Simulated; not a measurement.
**Magnetic state of EuMg2Sb2 from several starts**

Wanted: the moments of EuMg2Sb2 and the energy of each order that was tried.

Method: PBEsol with U = 6 eV on Eu f; plane-wave spin-polarised DFT, collinear, default PAW files, self-consistent single point.

Experimental background.

For EuMg2Sb2, trigonal CaAl2Si2-type (flux-grown single crystal, 1.8 K), “A-type antiferromagnetic order in semiconducting EuMg2Sb2 single crystals” (2022, arxiv:2204.05261) gives, by isothermal magnetization up to 5.5 T: moment (saturation moment per Eu, both field directions) 7 ± 0.5 μB [field-induced saturation moment above the critical fields, not the zero-field ordered …].

**1. The structure**

It takes space group P-3m1 (No. 164, trigonal). Conventional cell: a = 4.695 Å, b = 4.695 Å, c = 7.724 Å, α = 90.00°, β = 90.00°, γ = 120.00°. Nearest to Eu lie 6 Sb at 3.34 Å. Mg has 4 Sb at 2.86 to 2.92 Å nearest. Sb has 4 Mg at 2.86 to 2.92 Å and 3 Eu at 3.34 Å nearest. Farther neighbours are not listed.

**2. Start 1: ferro +**

The density is converged from the given moments; the state reached depends on that start.

All moments start parallel, the simplest order.

input.yaml reads:

```yaml
crystal:
  lattice:
    - [4.695, 0.0, 0.0]
    - [-2.3475, 4.0659892708, 0.0]
    - [0.0, 0.0, 7.724]
  atoms:
    - { symbol: Eu, position: [0.0, 0.0, 0.0], spin: 7.0 }
    - { symbol: Mg, position: [0.3333333333, 0.6666666667, 0.6308] }
    - { symbol: Mg, position: [0.6666666667, 0.3333333333, 0.3692] }
    - { symbol: Sb, position: [0.6666666667, 0.3333333333, 0.7471] }
    - { symbol: Sb, position: [0.3333333333, 0.6666666667, 0.2529] }
magnetization:
  spin_polarized: true
kpoints:
  mp_grid: { grid: [8, 8, 6] }
hamiltonian:
  xc: pbesol
  hubbard: { sites: [{ species: Eu, l: f, u_eff: 6.0 }] }
scf:
  occupations: { method: fermi_dirac, width: 0.15 }
  lower_state_search: "off"
checkpoint:
  write: ground.run
  compress: false
  write_wavefunctions: false
  write_every: 100000
output:
  write_density: true
  write_potential: true
  elf: true
  volumetric_format: npy
```

The run is started by

```sh
$ dft run input.yaml --threads 4 --pin off --max-ram 8192MiB --backend cpu --events-out ev --progress --plain --runs-dir out
```

Numbers of over 12 decimals in the logs are rounded to 6 here.

The log of the run:

```text
Eu: projections on atomic orbitals take those of the free atom [Kr 4d10] 4f7 5s2 5p6 5d0 6s2, of charge +0.00 (hamiltonian.pseudopotentials.projection_atoms); the dataset's partial waves leave at most 1.0e-3 of an orbital's norm unspanned inside its sphere
Mg: projections on atomic orbitals take those of the free atom [He] 2s2 2p6 3s2, of charge +0.00 (hamiltonian.pseudopotentials.projection_atoms); the dataset's partial waves leave at most 2.0e-8 of an orbital's norm unspanned inside its sphere
Sb: projections on atomic orbitals take those of the free atom [Kr] 4d10 5s2 5p3, of charge +0.00 (hamiltonian.pseudopotentials.projection_atoms); the dataset's partial waves leave at most 3.6e-6 of an orbital's norm unspanned inside its sphere
band count auto-derived: 46, from the close of a first SCF at 45 (N_el = 67.0; filled up to band 34; 45 by the electrons, moments and atoms)
Engine: dft, aarch64-unknown-linux-gnu
Pseudopotentials: kind: paw
Pseudopotential: Eu, paw, valence charge 17, recommended cutoff 420 eV (normal), Eu.paw
Pseudopotential: Mg, paw, valence charge 10, recommended cutoff 420 eV (normal), Mg.paw
Pseudopotential: Sb, paw, valence charge 15, recommended cutoff 420 eV (normal), Sb.paw
Functional definition: PBEsol
  exchange = pbesol_x
  correlation = pbesol_c
Crystal: 5 atoms, lattice volume = 147.450 Å³
Basis set: ecut = 420 eV, 2875 PW (Γ)
Bands: 45, of which v1, the nominal top of the filled ones, is band 34 counted from 1 (33 counted from 0)
Symmetry: 12 space group operations
Space group: P-3m1 (ITA 164), of the structure as read, at distance tolerance 5.3e-5 Å
Magnetic group: BNS 164.85 (UNI 1315), of the structure as read, at distance tolerance 5.3e-5 Å
k-points: 50 of 384
Non-local potential: Eu, projectors of the file, l = 0: 3, l = 1: 2, l = 2: 2, l = 3: 3
Non-local potential: Mg, projectors of the file, l = 0: 3, l = 1: 2, l = 2: 1
Non-local potential: Sb, projectors of the file, l = 0: 2, l = 1: 2, l = 2: 2, l = 3: 2
PAW form: soft (Blöchl's): semilocal exchange-correlation on the pseudo side does not see the compensation charge
PAW frozen core: Eu, regenerated for the run's functional, and the local potential with it (the file was generated under x = pbe(κ = 0.804, μ = 0.219515), c = pbe(β = 0.066725))
PAW frozen core: Mg, regenerated for the run's functional, and the local potential with it (the file was generated under x = pbe(κ = 0.804, μ = 0.219515), c = pbe(β = 0.066725))
PAW frozen core: Sb, regenerated for the run's functional, and the local potential with it (the file was generated under x = pbe(κ = 0.804, μ = 0.219515), c = pbe(β = 0.066725))
PAW one-centre angular grid: Eu, 590 points (default); XC on 64 Gauss nodes
PAW one-centre angular grid: Mg, 110 points (default); XC on 64 Gauss nodes
PAW one-centre angular grid: Sb, 590 points (default); XC on 64 Gauss nodes
Initial density: superposition of atomic densities (chi_scale 0.1, normalization cell)
Starting moments: Σ|m| = 7 μB on 1 of 5 sites
Initial wavefunctions: pseudopotential atomic-orbital guess
Functional: x = pbesol(κ = 0.804, μ = 0.123457), c = pbesol(β = 0.046)
SCF iter   1: F=—  HF=-25307.070552 eV  |F-HF|=—  |Δ(HF+E_count)|=         —  Δρ=1.70e-1 (↑1.70e-1 ↓1.28e-1)  dr2=5.16e0  dr2_m=2.97e1  M=7.022 μB ∫|m|=7.599 μB  β_m=1.00  ethr=3.10e-3  ⟨swp⟩=6.7  Hψ=17756  notcnv=0
preconditioner: auto → Resta (q_TF=auto, 2.392 Å⁻¹)  ε∞=4.8  [insulator: Δε(μ)=0.414 eV  Ē_g=7.571 eV  σ=0.150 eV  W_gap=0.59  n_scr=34 (ndim 8)  ℏωp=14.7 eV  f_vac=0.007  D(μ)=0.20/eV (n_scr^D=0)  ε∞_Penn≈4.8]
spin=Collinear: Resta preconditioning applied to the charge; magnetization (m = ρ↑ − ρ↓) channel mixes plain (no charge-response kernel on spin).
SCF iter   2: F=—  HF=-25299.143757 eV  |F-HF|=—  |Δ(HF+E_count)|=    7.93e0  Δρ=2.98e-2 (↑2.98e-2 ↓1.53e-2)  dr2=1.51e0  dr2_m=5.48e-1  M=7.003 μB ∫|m|=7.361 μB  β_m=1.00  ethr=3.10e-3  ⟨swp⟩=3.8  Hψ=11814  notcnv=0  defer=2
SCF iter   3: F=—  HF=-25303.046514 eV  |F-HF|=—  |Δ(HF+E_count)|=    3.90e0  Δρ=7.00e-3 (↑7.00e-3 ↓5.57e-3)  dr2=3.19e-1  dr2_m=7.65e-3  M=7.002 μB ∫|m|=7.257 μB  β_m=1.00  ethr=2.26e-3  ⟨swp⟩=3.9  Hψ=11589  notcnv=0  defer=192
SCF iter   4: F=—  HF=-25304.605214 eV  |F-HF|=—  |Δ(HF+E_count)|=    1.56e0  Δρ=4.37e-3 (↑4.37e-3 ↓1.88e-3)  dr2=5.69e-2  dr2_m=7.31e-3  M=7.002 μB ∫|m|=7.228 μB  β_m=0.30  ethr=4.77e-4  ⟨swp⟩=3.3  Hψ=8604  notcnv=0  defer=192
SCF iter   5: F=—  HF=-25306.957830 eV  |F-HF|=—  |Δ(HF+E_count)|=    2.35e0  Δρ=3.77e-3 (↑1.61e-3 ↓3.77e-3)  dr2=3.17e-2  dr2_m=3.00e-3  M=7.003 μB ∫|m|=7.232 μB  β_m=1.00  ethr=8.49e-5  ⟨swp⟩=2.5  Hψ=8741  notcnv=0  defer=192
SCF iter   6: F=—  HF=-25307.692827 eV  |F-HF|=—  |Δ(HF+E_count)|=   7.35e-1  Δρ=1.76e-3 (↑1.76e-3 ↓1.18e-3)  dr2=1.37e-3  dr2_m=2.67e-3  M=7.002 μB ∫|m|=7.215 μB  β_m=1.00  ethr=4.73e-5  ⟨swp⟩=2.5  Hψ=8143  notcnv=0  defer=189
SCF iter   7: F=—  HF=-25308.017620 eV  |F-HF|=—  |Δ(HF+E_count)|=   3.25e-1  Δρ=5.61e-4 (↑4.74e-4 ↓5.61e-4)  dr2=3.70e-4  dr2_m=2.83e-4  M=7.002 μB ∫|m|=7.217 μB  β_m=1.00  ethr=2.05e-6  ⟨swp⟩=2.6  Hψ=8071  notcnv=0  defer=181
SCF iter   8: F=—  HF=-25308.150842 eV  |F-HF|=—  |Δ(HF+E_count)|=   1.33e-1  Δρ=7.00e-4 (↑7.00e-4 ↓2.11e-4)  dr2=4.43e-4  dr2_m=2.57e-4  M=7.002 μB ∫|m|=7.215 μB  β_m=0.30  ethr=5.52e-7  ⟨swp⟩=3.0  Hψ=7915  notcnv=0  defer=181
Mixer restart at iter 8: flushing history
spin-set hold released at iteration 8 (site moments contracting): the magnetisation degrees of freedom join the quasi-Newton model from the next iteration; the mixer history was flushed
SCF iter   9: F=—  HF=-25308.210278 eV  |F-HF|=—  |Δ(HF+E_count)|=   5.94e-2  Δρ=3.84e-4 (↑3.09e-4 ↓3.84e-4)  dr2=4.62e-5  dr2_m=1.54e-4  M=7.002 μB ∫|m|=7.215 μB  β_m=0.65  ethr=5.52e-7  ⟨swp⟩=2.0  Hψ=6925  notcnv=0  defer=180
SCF iter  10: F=—  HF=-25308.270962 eV  |F-HF|=—  |Δ(HF+E_count)|=   6.07e-2  Δρ=1.41e-3 (↑1.41e-3 ↓1.79e-4)  dr2=1.95e-3  dr2_m=8.41e-4  M=7.002 μB ∫|m|=7.209 μB  β_m=0.52  ethr=6.90e-8  ⟨swp⟩=3.4  Hψ=10374  notcnv=0  defer=177
SCF iter  11: F=—  HF=-25308.269856 eV  |F-HF|=—  |Δ(HF+E_count)|=   1.11e-3  Δρ=2.89e-4 (↑2.89e-4 ↓2.16e-4)  dr2=1.02e-5  dr2_m=8.56e-5  M=7.002 μB ∫|m|=7.212 μB  β_m=0.76  ethr=6.90e-8  ⟨swp⟩=2.9  Hψ=7935  notcnv=0  defer=177
SCF iter  12: F=—  HF=-25308.269914 eV  |F-HF|=—  |Δ(HF+E_count)|=   5.81e-5  Δρ=8.75e-5 (↑8.75e-5 ↓5.13e-5)  dr2=2.83e-6  dr2_m=6.36e-6  M=7.002 μB ∫|m|=7.212 μB  β_m=0.88  ethr=1.53e-8  ⟨swp⟩=2.0  Hψ=7031  notcnv=0  defer=177
SCF iter  13: F=—  HF=-25308.269917 eV  |F-HF|=—  |Δ(HF+E_count)|=   2.75e-6  Δρ=3.83e-6 (↑3.83e-6 ↓3.80e-6)  dr2=2.13e-7  dr2_m=1.25e-9  M=7.002 μB ∫|m|=7.212 μB  β_m=0.94  ethr=4.23e-9  ⟨swp⟩=2.0  Hψ=6025  notcnv=0  defer=177
SCF iter  14: F=-25308.269917 eV  HF=-25308.269917 eV  |F-HF|=5.41e-9  |Δ(HF+E_count)|=   1.64e-7  Δρ=1.34e-6 (↑1.34e-6 ↓1.01e-6)  dr2=9.83e-9  dr2_m=6.67e-10  M=7.002 μB ∫|m|=7.212 μB  ethr=1.49e-10  ⟨swp⟩=12.0  Hψ=19653  notcnv=0
SCF 1, on 45 bands, converged in 14 iterations: F = -25308.269917 eV; the run's SCF on all bands comes behind
  greatest PAW one-centre occupation: 1.000 electrons in one spin orbital (limit 2), on the Eu atom at site 0 (counted from 0), in its partial waves of l = 0
The result of the SCF on 45 bands, without forces or a stress, told ahead of the SCF on all bands, whose result is the run's:
SCF converged after 14 iterations
Magnetization: 7.0025 μB (37.0012 up, 29.9988 down)
Absolute magnetization: 7.2134 μB (∫|ρ↑−ρ↓|, with the PAW one-centre terms)
Spin contamination: 0.0190 ħ² per cell (⟨S²⟩ above its minimum at these occupations)
Per-site moments (μB) at R_I (Å): [(6.939167, 1.378234), (-0.0077242, 1.177947), (-0.0077242, 1.177947), (-0.024144, 1.177947), (-0.024144, 1.177947)]
Free energy (F): -25308.269917 eV
Harris-Foulkes:  -25308.269917 eV  (|F-HF|=5.41e-9)
Internal energy: -25308.257413 eV  (E = F + TS)
E sigma→0 (E₀):  -25308.263665 eV
Entropy (-TS):   -0.012504 eV (-2.501 meV/atom)
Fermi energy:    8.027908 eV
--- Per-component energies (eV) ---
  E_band       = -1113.284537
  E_kinetic    = 917.979950
  E_local      = -8843.036509  (includes V_loc(G=0)·N_el)
  E_nonlocal   = 1406.718454
  E_hartree    = 3586.937479
  E_xc         = -507.261104
  E_vxc        = -468.935253  (∫ρ·V_xc dr)
  E_hubbard    = 0.078569  (on-site DFT+U / exact-exchange correction)
  E_vhub       = -20.817437  (the Hubbard potential's part of the band-sum identity)
  E_paw        = -15857.322094  (= ΣΔE_a)
  E_vpaw       = -1279.065526  (= ΣTr[D̂ρ^β])
  E_aug_tail   = -0.000009  (compensation charges beyond the density's cutoff)
  E_ewald      = -6013.720419
  E_core_change = 1.368270  (= ΣΔE_core)
  E_smearing   = -0.012504  (= −TS)
  E_closure    = -0.000000  (closes the sum)
  Σ components = -25308.269917   (vs F -25308.269917, Δ=0.00e0)
--- Band table (eV; the first three rows and the last of 100) ---
  k-point 0 ↑: bands = [... 30 lower, 5.7554, 5.8084, 6.4520, 6.4520, 7.7784, 7.7784, 7.8481, 9.2200, ... 7 higher]
  k-point 1 ↑: bands = [... 30 lower, 5.7559, 5.8084, 6.5038, 6.5038, 7.2377, 7.6637, 7.6637, 9.1823, ... 7 higher]
  k-point 2 ↑: bands = [... 30 lower, 5.7570, 5.8084, 6.3724, 6.6353, 6.6353, 7.4230, 7.4230, 9.1192, ... 7 higher]
  k-point 49 ↓: bands = [... 30 lower, 9.6325, 9.8912, 10.9257, 11.4916, 12.0146, 12.0153, 12.5893, 13.2550, ... 7 higher]
Bands: 46, of which v1, the nominal top of the filled ones, is band 34 counted from 1 (33 counted from 0)
Initial density: handed on by an earlier stage of this run
Starting moments: Σ|m| = 7 μB on 1 of 5 sites; this step starts from the density that it was given
iter 1 solved again at ethr=8.65e-7 eV; its pass at ethr=3.10e-3 eV (dr2=5.80e-4 eV) is discarded
SCF iter   1: F=—  HF=-25308.269917 eV  |F-HF|=—  |Δ(HF+E_count)|=         —  Δρ=1.96e-6 (↑1.96e-6 ↓1.38e-6)  dr2=1.94e-8  dr2_m=1.09e-9  M=7.002 μB ∫|m|=7.212 μB  β_m=0.30  ethr=8.65e-7  ⟨swp⟩=3.3  Hψ=32083  notcnv=0
eigensolver tolerance schedule: the retry pair's looser diagonalisation over-reported the residual by 29922.98 of it (diagonalisation noise at an unbounded share of the residual, at the tolerance the schedule requests for it); recorded, not acted on — ethr = c·dr2/N_el stays at c = 1.0e-1
preconditioner: auto → Resta (q_TF=auto, 2.392 Å⁻¹)  ε∞=4.5  [insulator: Δε(μ)=0.444 eV  Ē_g=7.832 eV  σ=0.150 eV  W_gap=0.62  n_scr=34 (ndim 8)  ℏωp=14.7 eV  f_vac=0.025  D(μ)=0.12/eV (n_scr^D=0)  ε∞_Penn≈4.5]
spin=Collinear: Resta preconditioning applied to the charge; magnetization (m = ρ↑ − ρ↓) channel mixes plain (no charge-response kernel on spin).
SCF iter   2: F=—  HF=-25308.269917 eV  |F-HF|=—  |Δ(HF+E_count)|=   1.54e-7  Δρ=9.18e-7 (↑9.18e-7 ↓7.93e-7)  dr2=7.14e-9  dr2_m=2.26e-10  M=7.002 μB ∫|m|=7.212 μB  β_m=0.36  ethr=2.89e-11  ⟨swp⟩=10.9  Hψ=23497  notcnv=0
SCF iter   3: F=-25308.269917 eV  HF=-25308.269917 eV  |F-HF|=3.07e-9  |Δ(HF+E_count)|=   1.64e-9  Δρ=7.90e-7 (↑7.90e-7 ↓5.98e-7)  dr2=4.62e-9  dr2_m=1.72e-10  M=7.002 μB ∫|m|=7.212 μB  ethr=1.07e-11  ⟨swp⟩=1.0  Hψ=9689  notcnv=0
SCF 2 converged in 3 iterations: F = -25308.269917 eV  dr2 = 4.62e-9
SCF converged after 17 iterations (14 of them on 45 bands)
Magnetization: 7.0025 μB (37.0012 up, 29.9988 down)
Absolute magnetization: 7.2134 μB (∫|ρ↑−ρ↓|, with the PAW one-centre terms)
Spin contamination: 0.0190 ħ² per cell (⟨S²⟩ above its minimum at these occupations)
Per-site moments (μB) at R_I (Å): [(6.939167, 1.378234), (-0.00772435, 1.177947), (-0.00772435, 1.177947), (-0.024143, 1.177947), (-0.024143, 1.177947)]
Free energy (F): -25308.269917 eV
Harris-Foulkes:  -25308.269917 eV  (|F-HF|=3.07e-9)
Internal energy: -25308.257413 eV  (E = F + TS)
E sigma→0 (E₀):  -25308.263665 eV
Entropy (-TS):   -0.012504 eV (-2.501 meV/atom)
Fermi energy:    8.027919 eV
--- Per-component energies (eV) ---
  E_band       = -1113.283267
  E_kinetic    = 917.979933
  E_local      = -8843.035243  (includes V_loc(G=0)·N_el)
  E_nonlocal   = 1406.717948
  E_hartree    = 3586.936381
  E_xc         = -507.261083
  E_vxc        = -468.935230  (∫ρ·V_xc dr)
  E_hubbard    = 0.078569  (on-site DFT+U / exact-exchange correction)
  E_vhub       = -20.817430  (the Hubbard potential's part of the band-sum identity)
  E_paw        = -15857.321760  (= ΣΔE_a)
  E_vpaw       = -1279.064931  (= ΣTr[D̂ρ^β])
  E_aug_tail   = -0.000009  (compensation charges beyond the density's cutoff)
  E_ewald      = -6013.720419
  E_core_change = 1.368270  (= ΣΔE_core)
  E_smearing   = -0.012504  (= −TS)
  E_closure    = 0.000000  (closes the sum)
  Σ components = -25308.269917   (vs F -25308.269917, Δ=0.00e0)
--- Band table (eV; the first three rows and the last of 100) ---
  k-point 0 ↑: bands = [... 30 lower, 5.7554, 5.8085, 6.4520, 6.4520, 7.7784, 7.7784, 7.8481, 9.2200, ... 8 higher]
  k-point 1 ↑: bands = [... 30 lower, 5.7559, 5.8085, 6.5038, 6.5038, 7.2377, 7.6637, 7.6637, 9.1823, ... 8 higher]
  k-point 2 ↑: bands = [... 30 lower, 5.7571, 5.8085, 6.3724, 6.6353, 6.6353, 7.4231, 7.4231, 9.1192, ... 8 higher]
  k-point 49 ↓: bands = [... 30 lower, 9.6326, 9.8912, 10.9257, 11.4916, 12.0146, 12.0154, 12.5893, 13.2550, ... 8 higher]
Occupation matrices written to <dir>
```

It took 24 s on 4 threads of Arm Neoverse V2, shared host; peak memory 0.9 GiB; 80 s of CPU time.

Site moment by atom:

```csv
atom,site moment (μB)
Eu1,6.94
Mg2,-0.01
Mg3,-0.01
Sb4,-0.02
Sb5,-0.02
```

The run ends ferromagnetic, with moments up to 6.94 μB.

Spin density in the ac plane at fractional y = 0.333, with atoms of Mg and Sb within 0.2 Å of it.

Values in units of 1e-2 e/Å³, 23 rows by 14 columns, each cell a mean:
```
 1.0  1.3  1.6  1.4  1.0  0.7  0.4  0.2  0.1  0.0  0.0  0.2  0.3  0.6
 0.8  1.0  1.1  1.1  0.8  0.5  0.3  0.0 -0.2 -0.3 -0.2  0.0  0.2  0.5
 0.5  0.7  0.8  0.7  0.6  0.4  0.1 -0.2 -0.5 -0.6 -0.6 -0.3  0.0  0.3
 0.3  0.4  0.5  0.4  0.3  0.2 -0.1 -0.4 -0.5 -0.5 -0.5 -0.5 -0.2  0.1
 0.1  0.2  0.3  0.3  0.2  0.0 -0.3 -0.4 -0.2 -0.1 -0.1 -0.3 -0.3 -0.1
 0.0  0.1  0.1  0.1  0.0 -0.1 -0.3 -0.2 -0.1 -0.1 -0.1 -0.2 -0.3 -0.2
-0.1  0.0  0.0  0.0 -0.1 -0.2 -0.3 -0.2 -0.1 -0.1 -0.1 -0.2 -0.3 -0.2
-0.1  0.0  0.0  0.0 -0.1 -0.2 -0.3 -0.2 -0.1  0.0 -0.1 -0.2 -0.3 -0.2
-0.1 -0.1  0.0  0.0 -0.1 -0.2 -0.2 -0.2 -0.2 -0.1 -0.1 -0.2 -0.2 -0.2
-0.1  0.0  0.0  0.0 -0.1 -0.1 -0.1 -0.2 -0.2 -0.1 -0.2 -0.2 -0.1 -0.1
-0.1  0.0  0.0  0.0 -0.1 -0.1 -0.1 -0.1 -0.1 -0.1 -0.1 -0.1 -0.1 -0.1
-0.1  0.0  0.0  0.0 -0.1 -0.1 -0.1 -0.1 -0.1 -0.1 -0.1 -0.1 -0.1 -0.1
-0.1 -0.1 -0.1 -0.1 -0.1 -0.1 -0.1 -0.1  0.0  0.0  0.0  0.0 -0.1 -0.1
-0.1 -0.1 -0.1 -0.1 -0.1 -0.1 -0.1 -0.1  0.0 -0.1  0.0 -0.1 -0.1 -0.1
-0.1 -0.1 -0.1 -0.1 -0.1 -0.1 -0.1 -0.1 -0.1 -0.1 -0.1 -0.1 -0.1 -0.1
-0.1 -0.1 -0.1 -0.1 -0.1 -0.1 -0.1 -0.1 -0.1 -0.1 -0.1 -0.1 -0.1 -0.2
-0.1  0.0  0.0  0.0 -0.1 -0.1 -0.1 -0.1  0.0  0.0  0.0 -0.1 -0.1 -0.1
 0.1  0.1  0.1  0.1  0.1  0.0  0.0  0.0  0.0  0.0  0.0  0.0  0.0  0.0
 0.2  0.3  0.4  0.3  0.2  0.2  0.1  0.1  0.1  0.1  0.1  0.1  0.1  0.1
 0.4  0.6  0.7  0.6  0.5  0.3  0.2  0.2  0.1  0.1  0.1  0.2  0.2  0.3
 0.7  0.9  1.1  1.0  0.7  0.5  0.3  0.2  0.2  0.2  0.2  0.2  0.3  0.4
 0.9  1.3  1.5  1.4  1.0  0.6  0.4  0.3  0.2  0.2  0.2  0.3  0.4  0.6
 1.0  1.5  1.8  1.6  1.1  0.7  0.4  0.3  0.2  0.1  0.2  0.2  0.4  0.6
```
Columns run along a (4.7 Å), rows up along c (7.7 Å). Atoms in or near the plane, at fractional coordinates: Mg at (0.67, 0.37), Sb at (0.67, 0.75).

Valence density in the ac plane at fractional y = 0.333, with atoms of Mg and Sb within 0.2 Å of it. It is the smooth field of the valence electrons, not physical close to the nuclei.

Ten steps, logarithmic in the rise over the least value, from '_' (0 e/Å³) to '@' (24 e/Å³), each cell a mean:
```
____________________________
________________......______
____________....::::::....__
____________..::==++==--....
__________..::==**%%##==::..
__________..::==%%@@%%++::..
__________..::==##%%##==::..
__________....::==++==--....
____________....::::::....__
______________..........____
__________________..________
__________________....______
________________--++==..____
______________::##@@%%--____
______________--%%@@%%==____
____..________..++##**::____
__........______..::..______
__......____________________
__......____________________
____________________________
____________________________
____________________________
____________________________
```
Columns run along a (4.7 Å), rows up along c (7.7 Å). Atoms in or near the plane, at fractional coordinates: Mg at (0.67, 0.37), Sb at (0.67, 0.75).

ELF in the ac plane at fractional y = 0.333, with atoms of Mg and Sb within 0.2 Å of it. It is the smooth field of the valence electrons, not physical close to the nuclei.

Values, 23 rows by 14 columns, each cell a mean:
```
0.05 0.07 0.09 0.08 0.05 0.08 0.20 0.43 0.55 0.59 0.57 0.46 0.26 0.09
0.08 0.05 0.05 0.05 0.07 0.19 0.44 0.63 0.65 0.64 0.64 0.64 0.51 0.25
0.19 0.07 0.05 0.06 0.16 0.41 0.62 0.59 0.49 0.45 0.47 0.56 0.63 0.49
0.43 0.18 0.09 0.14 0.37 0.61 0.59 0.41 0.29 0.22 0.26 0.39 0.54 0.64
0.57 0.32 0.18 0.26 0.53 0.65 0.50 0.29 0.09 0.02 0.05 0.25 0.44 0.64
0.63 0.39 0.24 0.33 0.59 0.65 0.46 0.23 0.03 0.00 0.01 0.18 0.40 0.62
0.63 0.39 0.23 0.33 0.59 0.66 0.48 0.28 0.08 0.01 0.04 0.23 0.42 0.64
0.57 0.32 0.18 0.26 0.53 0.66 0.58 0.38 0.27 0.20 0.24 0.36 0.52 0.67
0.46 0.23 0.13 0.19 0.42 0.60 0.65 0.54 0.45 0.41 0.43 0.52 0.63 0.63
0.32 0.17 0.11 0.14 0.29 0.47 0.60 0.67 0.67 0.66 0.66 0.67 0.63 0.52
0.22 0.16 0.13 0.15 0.20 0.31 0.44 0.54 0.54 0.52 0.53 0.54 0.47 0.34
0.22 0.21 0.21 0.21 0.22 0.24 0.25 0.18 0.12 0.12 0.12 0.17 0.24 0.25
0.31 0.34 0.35 0.34 0.32 0.26 0.13 0.06 0.23 0.33 0.27 0.09 0.09 0.23
0.48 0.50 0.50 0.50 0.48 0.37 0.10 0.18 0.39 0.31 0.39 0.25 0.07 0.29
0.60 0.59 0.57 0.58 0.60 0.49 0.13 0.21 0.38 0.25 0.36 0.27 0.10 0.41
0.65 0.63 0.60 0.62 0.65 0.60 0.25 0.11 0.35 0.39 0.38 0.16 0.16 0.54
0.67 0.64 0.61 0.63 0.67 0.65 0.45 0.09 0.09 0.16 0.11 0.08 0.34 0.63
0.65 0.64 0.63 0.64 0.65 0.63 0.52 0.26 0.10 0.06 0.08 0.22 0.46 0.61
0.58 0.59 0.58 0.58 0.58 0.54 0.44 0.28 0.17 0.12 0.15 0.26 0.40 0.52
0.36 0.36 0.36 0.36 0.36 0.34 0.28 0.18 0.13 0.11 0.12 0.17 0.25 0.33
0.13 0.14 0.14 0.14 0.14 0.13 0.12 0.10 0.08 0.07 0.08 0.09 0.11 0.13
0.07 0.09 0.10 0.09 0.07 0.06 0.06 0.08 0.10 0.11 0.10 0.08 0.07 0.06
0.05 0.08 0.11 0.09 0.06 0.05 0.07 0.16 0.24 0.28 0.26 0.17 0.09 0.05
```
Columns run along a (4.7 Å), rows up along c (7.7 Å). Atoms in or near the plane, at fractional coordinates: Mg at (0.67, 0.37), Sb at (0.67, 0.75).

(Part 1 of 2 ends here.)

[Logs and program files are shortened in this print: banners, set-up blocks, solver, clock and traceback lines can be left out without a mark of their own.]

[Logs are printed without paths, hosts, clocks, repeated set-up lines and the standing remarks that a program may print on its own settings, such as how far it seeks lower states.]

[Hosts, paths, dates, database ids (printed as entryN), source tags and the programs' standing remarks are cut or masked in the printed files.]

[Where a cell is said to come from a database of computed structures, the database is the Materials Project.]
